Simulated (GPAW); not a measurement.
# Dielectric function and optical constants of CuO (Tenorite)

Aim: the dielectric function of CuO (Tenorite), and the optical constants that follow from it.

Main program and level: GPAW 26.7.0; DFT, PBE, plane-wave PAW (GPAW data sets), scalar-relativistic, RPA, optical limit.

Report form: the programs' logs are mostly left out.

## (1) Set-up

Symmetry: C2/c, No. 15, monoclinic system. The conventional cell has a = 4.684 Å, b = 3.423 Å, c = 5.129 Å, α = 90.00°, β = 99.54°, γ = 90.00°. Nearest to Cu lie 4 O at 1.95 to 1.96 Å. O has 4 Cu at 1.95 to 1.96 Å nearest. Farther neighbours and most contacts between anions are not listed.

Coordinates:

```cif
data_structure
_symmetry_space_group_name_H-M 'C2/c'
_symmetry_Int_Tables_number 15
_cell_length_a 4.6837
_cell_length_b 3.4226
_cell_length_c 5.1288
_cell_angle_alpha 90.000
_cell_angle_beta 99.540
_cell_angle_gamma 90.000
_cell_volume 81.08
loop_
_atom_site_label
_atom_site_type_symbol
_atom_site_symmetry_multiplicity
_atom_site_Wyckoff_symbol
_atom_site_fract_x
_atom_site_fract_y
_atom_site_fract_z
_atom_site_occupancy
Cu1 Cu 4 c 0.25000 0.75000 0.50000 1
O1 O 4 e 0.50000 0.08160 0.75000 1
```

## (2) Ground state

First the ground state: is it a metal or has it a gap?

This step: DFT, PBE, plane-wave PAW (GPAW data sets), scalar-relativistic, ground state (GPAW 26.7.0).

gs.py

```python
from ase import Atoms
from ase.dft.bandgap import bandgap
from gpaw import GPAW, PW, FermiDirac

atoms = Atoms(['Cu', 'Cu', 'O', 'O'],
              cell=[[2.341850000000, -1.711300000000, 0.000000000000],
                    [2.341850000000, 1.711300000000, 0.000000000000],
                    [-0.850027426800, 0.000000000000, 5.057869394700]],
              scaled_positions=[[0.500000000000, 0.000000000000, 0.500000000000],
                                [0.000000000000, 0.500000000000, 0.000000000000],
                                [0.418400000000, 0.581600000000, 0.750000000000],
                                [0.581600000000, 0.418400000000, 0.250000000000]],
              pbc=[True, True, True])
atoms.calc = GPAW(mode=PW(500), xc='PBE', kpts={'size': (8, 8, 5), 'gamma': True},
                  occupations=FermiDirac(0.05), maxiter=150, txt='gs.txt')
print('energy (eV)', atoms.get_potential_energy())
print('Fermi level (eV)', atoms.calc.get_fermi_level())
print('valence electrons', atoms.calc.get_number_of_electrons())
print('gap (eV)', bandgap(atoms.calc, output=None)[0])
print('direct gap (eV)', bandgap(atoms.calc, direct=True, output=None)[0])
atoms.calc.write('gs.gpw')
```

Command:

```sh
$ OMP_NUM_THREADS=1 python gs.py
```

Run time: 2.1 min. Hardware: 1 thread of Arm Neoverse N1, shared host; peak memory 0.24 GiB.

This run has no spin polarisation, although Cu can carry a moment.

This step gave:

| Quantity | Value |
| --- | --- |
| energy | -18.87 eV |
| Fermi energy | 6.564 eV |
| electrons | 34 |

There are states at the Fermi level within the smearing, so the occupations stay smeared and the carriers get a Drude term.

## (3) Bands for the response

At the fixed density, many empty bands are solved on the mesh of the response, since the spectrum sums over them.

This step: DFT, PBE, plane-wave PAW (GPAW data sets), scalar-relativistic, bands at fixed density (GPAW 26.7.0).

nscf.py

```python
from ase.dft.bandgap import bandgap
from gpaw import GPAW, FermiDirac

calc = GPAW('gs.gpw').fixed_density(kpts={'size': (11, 11, 6), 'gamma': True}, nbands=44, convergence={'bands': 38},
                                    occupations=FermiDirac(0.05), txt='nscf.txt')
print('gap (eV)', bandgap(calc, output=None)[0])
print('direct gap (eV)', bandgap(calc, direct=True, output=None)[0])
print('top band over the Fermi level (eV)', min(calc.get_eigenvalues(kpt=k)[37] for k in range(len(calc.get_ibz_k_points()))) - calc.get_fermi_level())
calc.write('full.gpw', mode='all')
```

Command:

```sh
$ OMP_NUM_THREADS=1 python nscf.py
```

It took 8.4 min on 1 thread; peak memory 0.52 GiB.

## (4) Dielectric function, RPA

Local fields let the induced charge screen the field inside the cell, which as a rule lowers ε, most along directions where the density is uneven.

This step: DFT, PBE, plane-wave PAW (GPAW data sets), scalar-relativistic, RPA, optical limit (GPAW 26.7.0).

df.py

```python
from gpaw.response.df import DielectricFunction

df = DielectricFunction('full.gpw', frequencies={'type': 'nonlinear', 'domega0': 0.03, 'omega2': 8},
                        ecut=50,
                        eta=0.15,
                        nbands=38,
                        rate=0.05,
                        txt='df.txt')
for direction in ['x', 'y', 'z']:
    df.get_dielectric_function(xc='RPA', direction=direction, filename=f'df_{direction}.csv')
```

Command:

```sh
$ OMP_NUM_THREADS=1 python df.py
```

The job ended after 77 s (1 thread; peak memory 0.28 GiB).

Sum at mesh points, not converged in k. Im ε against photon energy; read off at these points:

| photon energy (eV) | E ∥ x | E ∥ y | E ∥ z |
| --- | --- | --- | --- |
| 0.50 | 59.7 | 17.8 | 39.4 |
| 1.00 | 13.7 | 8.10 | 9.37 |
| 1.50 | 5.65 | 3.96 | 7.81 |
| 1.88 | 6.21 | 5.68 | 12.3 |
| 2.00 | 6.46 | 5.73 | 12.0 |
| 2.50 | 3.94 | 4.14 | 7.32 |
| 3.00 | 2.22 | 2.98 | 4.87 |
| 3.50 | 1.17 | 1.29 | 2.31 |
| 4.00 | 1.34 | 1.55 | 2.20 |
| 4.50 | 2.13 | 3.47 | 3.52 |
| 5.00 | 3.36 | 4.45 | 3.30 |
| 5.50 | 3.81 | 4.35 | 3.01 |
| 5.92 | 4.34 | 4.99 | 2.90 |
| 6.00 | 4.19 | 4.93 | 2.90 |
| 6.50 | 4.03 | 5.07 | 3.27 |
| 6.66 | 4.30 | 5.11 | 3.58 |
| 6.71 | 4.33 | 5.05 | 3.65 |
| 7.00 | 3.91 | 3.82 | 3.54 |
| 7.50 | 2.90 | 2.86 | 2.71 |
| 8.00 | 2.60 | 2.68 | 2.43 |
| 8.50 | 2.30 | 2.04 | 1.56 |
| 9.00 | 1.96 | 1.56 | 1.32 |
| 9.50 | 1.63 | 1.79 | 1.29 |
| 10.00 | 1.50 | 2.02 | 1.62 |
| 10.50 | 1.68 | 2.27 | 2.44 |
| 11.00 | 1.90 | 2.59 | 2.88 |
| 11.50 | 2.13 | 2.50 | 2.74 |
| 11.71 | 2.23 | 2.44 | 3.00 |
| 12.00 | 1.99 | 2.18 | 2.54 |
| 12.50 | 1.96 | 1.82 | 1.98 |
| 13.00 | 2.06 | 1.82 | 1.66 |
| 13.50 | 1.94 | 1.52 | 1.52 |

Values under 1 per cm are given as 1; sum at mesh points, not converged in k. Absorption coefficient against photon energy:

| photon energy (eV) | E ∥ x (1/cm) | E ∥ y (1/cm) | E ∥ z (1/cm) |
| --- | --- | --- | --- |
| 0.492 | 4.4e5 | 1.9e5 | 4.6e5 |
| 1.010 | 5.1e5 | 2.4e5 | 4.3e5 |
| 1.486 | 4.2e5 | 1.5e5 | 3.0e5 |
| 1.985 | 4.5e5 | 2.7e5 | 5.2e5 |
| 2.508 | 4.8e5 | 2.9e5 | 6.2e5 |
| 3.018 | 4.2e5 | 2.8e5 | 6.0e5 |
| 3.510 | 2.0e5 | 1.4e5 | 4.8e5 |
| 3.980 | 1.7e5 | 1.4e5 | 3.1e5 |
| 4.516 | 2.6e5 | 3.4e5 | 4.9e5 |
| 4.981 | 4.2e5 | 5.2e5 | 5.7e5 |
| 5.515 | 5.5e5 | 5.8e5 | 5.6e5 |
| 6.021 | 7.1e5 | 7.6e5 | 5.8e5 |
| 6.494 | 7.5e5 | 9.0e5 | 6.6e5 |
| 6.985 | 9.1e5 | 9.8e5 | 8.7e5 |
| 7.496 | 8.6e5 | 8.3e5 | 8.2e5 |
| 8.026 | 8.3e5 | 8.7e5 | 8.5e5 |
| 8.516 | 8.4e5 | 7.7e5 | 6.8e5 |
| 9.023 | 7.7e5 | 6.0e5 | 5.3e5 |
| 9.483 | 7.1e5 | 6.3e5 | 4.6e5 |
| 10.026 | 6.2e5 | 7.3e5 | 5.5e5 |
| 10.519 | 6.8e5 | 8.4e5 | 8.1e5 |
| 11.029 | 7.8e5 | 1.0e6 | 1.1e6 |
| 11.479 | 9.0e5 | 1.1e6 | 1.1e6 |
| 12.023 | 9.7e5 | 1.1e6 | 1.3e6 |
| 12.504 | 9.5e5 | 1.1e6 | 1.2e6 |
| 13.000 | 1.1e6 | 1.1e6 | 1.1e6 |
| 13.512 | 1.1e6 | 9.9e5 | 1.0e6 |

Sum at mesh points, not converged in k. The Im ε, E ∥ x by photon energy; read off at these points:

| photon energy (eV) | without local fields | with local fields |
| --- | --- | --- |
| 0.500 | 60.1 | 59.7 |
| 0.750 | 27.0 | 26.8 |
| 1.000 | 13.8 | 13.7 |
| 1.250 | 7.02 | 6.95 |
| 1.500 | 5.71 | 5.65 |
| 1.750 | 6.19 | 6.11 |
| 2.000 | 6.53 | 6.46 |
| 2.250 | 5.35 | 5.32 |
| 2.500 | 3.95 | 3.94 |
| 2.750 | 3.17 | 3.17 |
| 3.000 | 2.23 | 2.22 |
| 3.250 | 1.46 | 1.45 |
| 3.500 | 1.20 | 1.17 |
| 3.750 | 1.22 | 1.19 |
| 4.000 | 1.39 | 1.34 |
| 4.250 | 1.68 | 1.64 |
| 4.500 | 2.20 | 2.13 |
| 4.750 | 2.94 | 2.78 |
| 5.000 | 3.57 | 3.36 |
| 5.250 | 3.70 | 3.48 |
| 5.500 | 4.03 | 3.81 |
| 5.750 | 4.37 | 4.09 |
| 5.867 | 4.62 | 4.34 |
| 5.918 | 4.62 | 4.35 |
| 6.000 | 4.45 | 4.19 |
| 6.250 | 4.02 | 3.69 |
| 6.500 | 4.44 | 4.03 |
| 6.656 | 4.62 | 4.30 |
| 6.750 | 4.49 | 4.31 |
| 7.000 | 3.92 | 3.91 |
| 7.250 | 3.45 | 3.50 |
| 7.500 | 2.84 | 2.90 |
| 7.750 | 2.73 | 2.79 |
| 8.000 | 2.56 | 2.60 |
| 8.250 | 2.46 | 2.51 |
| 8.500 | 2.26 | 2.30 |
| 8.750 | 2.09 | 2.11 |
| 9.000 | 1.97 | 1.96 |
| 9.250 | 1.91 | 1.86 |
| 9.500 | 1.72 | 1.63 |
| 9.750 | 1.57 | 1.49 |
| 10.000 | 1.58 | 1.50 |
| 10.250 | 1.78 | 1.67 |
| 10.500 | 1.82 | 1.68 |
| 10.750 | 1.98 | 1.77 |
| 11.000 | 2.19 | 1.90 |
| 11.250 | 2.28 | 1.99 |
| 11.500 | 2.43 | 2.13 |
| 11.710 | 2.54 | 2.23 |
| 11.750 | 2.52 | 2.23 |
| 12.000 | 2.21 | 1.99 |
| 12.250 | 2.06 | 1.84 |
| 12.500 | 2.21 | 1.96 |
| 12.750 | 2.34 | 2.07 |
| 13.000 | 2.30 | 2.06 |
| 13.250 | 2.25 | 2.05 |
| 13.500 | 2.13 | 1.94 |
| 13.750 | 2.30 | 2.08 |

Sum at mesh points, not converged in k. Reflectivity at normal incidence against photon energy; read off at these points:

| photon energy (eV) | E ∥ x (%) | E ∥ y (%) | E ∥ z (%) |
| --- | --- | --- | --- |
| 0.50 | 86.1 | 62.7 | 90.8 |
| 1.00 | 82.5 | 47.8 | 80.1 |
| 1.50 | 64.7 | 19.8 | 38.5 |
| 2.00 | 47.9 | 26.6 | 47.7 |
| 2.32 | 49.4 | 22.8 | 51.9 |
| 2.50 | 46.8 | 21.4 | 50.6 |
| 3.00 | 37.9 | 15.9 | 43.9 |
| 3.50 | 7.21 | 8.15 | 35.8 |
| 4.00 | 7.54 | 15.1 | 11.9 |
| 4.50 | 12.8 | 20.6 | 19.2 |
| 5.00 | 17.5 | 21.8 | 20.0 |
| 5.50 | 19.2 | 21.4 | 17.4 |
| 6.00 | 21.8 | 24.1 | 16.2 |
| 6.50 | 21.1 | 25.9 | 17.7 |
| 6.82 | 24.0 | 28.7 | 21.6 |
| 6.93 | 24.2 | 27.9 | 22.5 |
| 7.00 | 24.1 | 26.8 | 22.9 |
| 7.50 | 20.8 | 19.8 | 19.8 |
| 8.00 | 18.2 | 19.7 | 19.1 |
| 8.50 | 17.1 | 15.5 | 14.1 |
| 9.00 | 13.9 | 9.30 | 7.30 |
| 9.50 | 11.1 | 9.41 | 6.08 |
| 10.00 | 7.92 | 10.8 | 8.29 |
| 10.50 | 8.83 | 12.3 | 12.8 |
| 11.00 | 10.2 | 15.1 | 16.8 |
| 11.50 | 11.8 | 16.2 | 16.4 |
| 12.00 | 12.4 | 16.2 | 20.4 |
| 12.50 | 11.1 | 14.1 | 18.0 |
| 13.00 | 12.4 | 13.1 | 13.6 |
| 13.50 | 11.9 | 11.2 | 12.5 |

The loss function −Im 1/ε at q → 0 has structure finer than the step of the table below, so its rows give means over 0.5 eV, whole bins alone (the curve runs from 0.305 to 14.0 eV). Peaks (eV: height): E ∥ x 3.34: 0.774, 9.48: 0.522; E ∥ y 1.31: 0.231, 3.22: 0.280, 8.83: 0.507, 13.43: 0.582; E ∥ z 3.72: 0.523, 8.64: 0.638, 13.51: 0.607.

Sum at mesh points, not converged in k. Loss function −Im 1/ε at q → 0 against energy loss; means over each step:

| energy loss (eV) | E ∥ x | E ∥ y | E ∥ z |
| --- | --- | --- | --- |
| 1.0 | 0.0189 | 0.126 | 0.0308 |
| 1.5 | 0.0727 | 0.169 | 0.110 |
| 2.0 | 0.127 | 0.147 | 0.0828 |
| 2.5 | 0.182 | 0.200 | 0.110 |
| 3.0 | 0.378 | 0.250 | 0.167 |
| 3.5 | 0.573 | 0.163 | 0.359 |
| 4.0 | 0.200 | 0.0676 | 0.334 |
| 4.5 | 0.139 | 0.0894 | 0.232 |
| 5.0 | 0.153 | 0.132 | 0.276 |
| 5.5 | 0.168 | 0.143 | 0.287 |
| 6.0 | 0.198 | 0.163 | 0.275 |
| 6.5 | 0.207 | 0.181 | 0.248 |
| 7.0 | 0.249 | 0.259 | 0.280 |
| 7.5 | 0.327 | 0.328 | 0.359 |
| 8.0 | 0.366 | 0.364 | 0.418 |
| 8.5 | 0.417 | 0.464 | 0.595 |
| 9.0 | 0.468 | 0.463 | 0.506 |
| 9.5 | 0.508 | 0.346 | 0.335 |
| 10.0 | 0.421 | 0.318 | 0.252 |
| 10.5 | 0.369 | 0.308 | 0.236 |
| 11.0 | 0.343 | 0.324 | 0.294 |
| 11.5 | 0.343 | 0.364 | 0.318 |
| 12.0 | 0.405 | 0.435 | 0.389 |
| 12.5 | 0.384 | 0.504 | 0.500 |
| 13.0 | 0.393 | 0.506 | 0.563 |
| 13.5 | 0.408 | 0.558 | 0.588 |

At chosen wavelengths:

| wavelength (nm) | n x | k x | R (%) x | 1/α x | n y | k y | R (%) y | 1/α y |
| --- | --- | --- | --- | --- | --- | --- | --- | --- |
| 1550 | 1.89 | 6.198 | 83.8 | 20 nm | 2.16 | 2.820 | 51.9 | 44 nm |
| 1064 | 1.02 | 4.246 | 81.6 | 20 nm | 1.48 | 1.757 | 35.9 | 48 nm |
| 633 | 1.43 | 2.242 | 47.6 | 22 nm | 2.17 | 1.324 | 26.5 | 38 nm |
| 532 | 1.14 | 2.101 | 49.3 | 20 nm | 1.87 | 1.200 | 22.7 | 35 nm |
| 405 | 0.77 | 1.287 | 35.6 | 25 nm | 1.60 | 0.888 | 15.2 | 36 nm |
| 248 | 1.99 | 0.845 | 17.5 | 23 nm | 2.17 | 1.026 | 21.8 | 19 nm |
| 193 | 1.77 | 1.115 | 20.6 | 14 nm | 1.89 | 1.330 | 25.3 | 12 nm |

In reflection the computed colour is faintly yellow-green: x = 0.322, y = 0.346, luminous reflectivity 41 %.

## (5) What came out

At this level (PBE, RPA) CuO is a metal. The mesh is too coarse to trust the carriers' weight, the reflectivity or the colour to better than tens of per cent. In reflection the computed colour is faintly yellow-green: x = 0.322, y = 0.346, luminous reflectivity 41 %. The carriers' damping of 0.05 eV is typed, not computed; it shapes the response at the lowest energies. The run has no spin polarisation; magnetic order or correlation, untested here, could change the spectrum. In this version of GPAW the matrix elements of the optical limit are incomplete, which can lower ε − 1 by up to a tenth where first-row anions or d states rule, and shift it by more in d metals. GPAW's carrier term has the form −ωp²/(ω + i·rate)², which damps like twice the rate and fails at low energy, so the curves leave the lowest energies out. The sum runs over mesh points 0.21 Å⁻¹ apart with no interpolation, so peaks are partly noise of the mesh, and the Drude plasma energy, a sum over the Fermi surface, isn't converged.

[Machine, clock and banner lines and Python warnings are left out of the logs.]

[Logs are printed without paths, hosts, clocks, repeated set-up lines and the standing remarks that a program may print on its own settings, such as how far it seeks lower states.]

[Hosts, paths, dates, database ids (printed as entryN), source tags and the programs' standing remarks are cut or masked in the printed files.]
